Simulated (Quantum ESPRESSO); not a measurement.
# MnPd: spin spirals in supercells, part 2 of 2

Wanted: E(q) of MnPd at simple fractions of a reciprocal vector.

Quantum ESPRESSO 7.5; LDA; plane waves with GBRV 1.5 LDA potentials, no spin-orbit coupling, flat spiral in a supercell.

So far, absolute magnetization (μB): step 2 (parallel moments, one cell) 4.29.

## Step 5: One turn in 4 cells along the input cell's b

Neighbouring cells are turned by 90° in the xy plane; the cell holds 8 atoms.

Input file pw.in:

```
&CONTROL
  calculation = 'scf'
  prefix = 'pwscf'
  outdir = './tmp'
  pseudo_dir = './pseudo'
  disk_io = 'nowf'
/
&SYSTEM
  ibrav = 0
  nat = 8
  ntyp = 8
  ecutwfc = 34
  ecutrho = 238
  nbnd = 154
  occupations = 'smearing'
  smearing = 'fd'
  degauss = 0.00999582
  noncolin = .true.
  starting_magnetization(1) = 0.2333
  angle1(1) = 90
  angle2(1) = 0
  starting_magnetization(2) = 0.2333
  angle1(2) = 90
  angle2(2) = 90
  starting_magnetization(3) = 0.2333
  angle1(3) = 90
  angle2(3) = 180
  starting_magnetization(4) = 0.2333
  angle1(4) = 90
  angle2(4) = -90
  starting_magnetization(5) = 0
  starting_magnetization(6) = 0
  starting_magnetization(7) = 0
  starting_magnetization(8) = 0
/
&ELECTRONS
  conv_thr = 8d-08
  electron_maxstep = 150
  mixing_beta = 0.3
/
ATOMIC_SPECIES
Mn1    54.9380 mn_lda_v1.5.uspp.F.UPF
Mn2    54.9380 mn_lda_v1.5.uspp.F.UPF
Mn3    54.9380 mn_lda_v1.5.uspp.F.UPF
Mn4    54.9380 mn_lda_v1.5.uspp.F.UPF
Pd1   106.4200 pd_lda_v1.4.uspp.F.UPF
Pd2   106.4200 pd_lda_v1.4.uspp.F.UPF
Pd3   106.4200 pd_lda_v1.4.uspp.F.UPF
Pd4   106.4200 pd_lda_v1.4.uspp.F.UPF
CELL_PARAMETERS bohr
   5.4367420605    0.0000000000    0.0000000000
   0.0000000000   21.7469682422    0.0000000000
   0.0000000000    0.0000000000    6.7746681568
ATOMIC_POSITIONS crystal
Mn1     0.0000000000    0.0000000000    0.0000000000
Mn2     0.0000000000    0.2500000000    0.0000000000
Mn3     0.0000000000    0.5000000000    0.0000000000
Mn4     0.0000000000    0.7500000000    0.0000000000
Pd1     0.5000000000    0.1250000000    0.5000000000
Pd2     0.5000000000    0.3750000000    0.5000000000
Pd3     0.5000000000    0.6250000000    0.5000000000
Pd4     0.5000000000    0.8750000000    0.5000000000
K_POINTS automatic
6 3 6 0 0 0
```

Command:

```sh
$ OMP_NUM_THREADS=1 mpirun -n 4 pw.x -nk 4 -in pw.in > pw.out
```

What it wrote:

```text
     [... lines left out ...]
Program PWSCF v.7.5 starts
     [... lines left out ...]
     number of atoms/cell      =            8
     [... lines left out ...]
     number of electrons       =       124.00
     number of Kohn-Sham states=          154
     kinetic-energy cutoff     =      34.0000  Ry
     charge density cutoff     =     238.0000  Ry
     scf convergence threshold =      8.0E-08
     [... lines left out ...]
     Noncollinear calculation without spin-orbit
     [... lines left out ...]
      2 Sym. Ops. (no inversion) found
     [... lines left out ...]
     number of k points=    60  Fermi-Dirac smearing, width (Ry)=  0.0100
     [... lines left out ...]
     iteration # 21     ecut=    34.00 Ry     beta= 0.30
     [... lines left out ...]
     atom number    1 relative position :    0.0000   0.0000   0.0000
     [... lines left out ...]
     magnetization :          3.726222   -0.000564    0.000000
     [... lines left out ...]
     atom number    2 relative position :    0.0000   1.0000   0.0000
[...]
magnetization :         -0.001054    3.726232   -0.000000
[...]
atom number    3 relative position :    0.0000   2.0000   0.0000
[...]
magnetization :         -3.726201    0.000972    0.000000
[...]
atom number    4 relative position :    0.0000   3.0000   0.0000
[...]
magnetization :          0.000494   -3.726258   -0.000000
     [... lines left out ...]
     atom number    5 relative position :    0.5000   0.5000   0.6230
     [... lines left out ...]
     magnetization :          0.150260    0.150286    0.000000
     [... lines left out ...]
     atom number    6 relative position :    0.5000   1.5000   0.6230
     [... lines left out ...]
     magnetization :         -0.150355    0.150351    0.000000
     [... lines left out ...]
     atom number    7 relative position :    0.5000   2.5000   0.6230
     [... lines left out ...]
     magnetization :         -0.150286   -0.150260   -0.000000
     [... lines left out ...]
     atom number    8 relative position :    0.5000   3.5000   0.6230
     [... lines left out ...]
     magnetization :          0.150316   -0.150318   -0.000000
     [... lines left out ...]
     the Fermi energy is    16.4474 ev
!    total energy              =   -1639.91029595 Ry
     estimated scf accuracy    <       0.00000001 Ry
     smearing contrib. (-TS)   =      -0.02282532 Ry
     [... lines left out ...]
     total magnetization       =    -0.00     0.00     0.00 Bohr mag/cell
     absolute magnetization    =    16.58 Bohr mag/cell
     convergence has been achieved in  21 iterations
```

Elapsed: 12 min, on 4 MPI ranks of Arm Neoverse V1, shared host; peak memory 1.6 GiB; 47 min of CPU time.

Read from the output:

* smearing term TS: 0.3106 eV
* magnetization: -0.001, 0, 0 μB
* absolute magnetization: 16.58 μB
* final state: non-collinear
* largest moment: 3.726 μB

## Step 6: A faulty input

As a test, an input with a fault in it is run.

Input file pw.in:

```
&CONTROL
  calculation = 'scf'
  prefix = 'pwscf'
  outdir = './tmp'
  pseudo_dir = './pseudo'
  disk_io = 'nowf'
/
&SYSTEM
  ibrav = 0
  nat = 2
  ntyp = 2
  ecutwfc = 34
  ecutrho = 238
  nbnd = 24
  occupations = 'smearing'
  smearing = 'fd'
  degauss = 0.00999582
  nspin = 2
  starting_magnetization(1) = 0.2333
  starting_magnetization(2) = 0
&ELECTRONS
  conv_thr = 2d-08
  electron_maxstep = 50
  mixing_beta = 0.3
/
ATOMIC_SPECIES
Mn     54.9380 mn_lda_v1.5.uspp.F.UPF
Pd    106.4200 pd_lda_v1.4.uspp.F.UPF
CELL_PARAMETERS angstrom
   2.8770000000    0.0000000000    0.0000000000
   0.0000000000    2.8770000000    0.0000000000
   0.0000000000    0.0000000000    3.5850000000
ATOMIC_POSITIONS crystal
Mn      0.0000000000    0.0000000000    0.0000000000
Pd      0.5000000000    0.5000000000    0.5000000000
K_POINTS automatic
6 6 6 0 0 0
```

What it wrote:

```text
     [... lines left out ...]
Program PWSCF v.7.5 starts
     Error in routine  read_namelists (1):
      bad line in namelist &system: "&ELECTRONS" (error could be in the previous line)
 %%%%%%%%%%%%%%%%%%%%%%%%%%%%%%%%%%%%%%%%%%%%%%%%%%%%%%%%%%%%%%%%%%%%%%%%%%%%%%
     stopping ...
```

Wall time 0.49 s (4 MPI ranks); peak memory 0.05 GiB.

The input was rejected at the start.

The program's message: “read_namelists (1): bad line in namelist &system: "&ELECTRONS" (error could be in the previous line)”

The fault put into the input: a namelist without its slash.

## Step 7: The spirals together

Spirals:

```tsv
q along the reciprocal vector	energy less that at q = 0 (meV a seeded atom)	largest site moment (μB)	typed angles kept	CPU time (s)
0	0	3.752	yes	199.8
0.25	-63.65	3.726	yes	2825
0.3333	-96.23	3.716	yes	1427
0.5	-128	3.705	yes	581.8
```

Table of energy less that at q = 0, self-consistent by path:

```tsv
path (Å⁻¹)	energy less that at q = 0, self-consistent (meV a seeded atom)
0.000	0
0.546	-63.6
0.728	-96.2
1.092	-128
```

## Step 8: Outcome

| Item | Value |
| --- | --- |
| lowest point | q = 0.5 along b*, -128 meV a seeded atom |
| highest point | q = 0, 0 meV a seeded atom |

**Reading.** The state at q = 0.5 lies 128 meV a seeded atom under the parallel one, with neighbouring cells opposed. The moment changes by 1.3 % between the spirals. The cell of 4 repeats took 14 times the CPU time of the single cell, though its mesh is shorter in proportion. Here b and b* are vectors of the cell in the input, which need not be the conventional cell, and only this direction was probed. The mesh is coarse, so differences of some ten meV can be noise in a metal. Energies are free energies at an electronic temperature of 1580 K, which lowers moments and differences where the moments are itinerant. The cutoff lies under the 40 Ry that these files are usually run at.

[Logs and program files are shortened in this print: banners, set-up blocks, solver, clock and traceback lines can be left out without a mark of their own.]

[Logs are printed without paths, hosts, clocks, repeated set-up lines and the standing remarks that a program may print on its own settings, such as how far it seeks lower states.]

[Hosts, paths, dates, database ids (printed as entryN), source tags and the programs' standing remarks are cut or masked in the printed files.]

[Where a cell is said to come from a database of computed structures, the database is the Materials Project.]
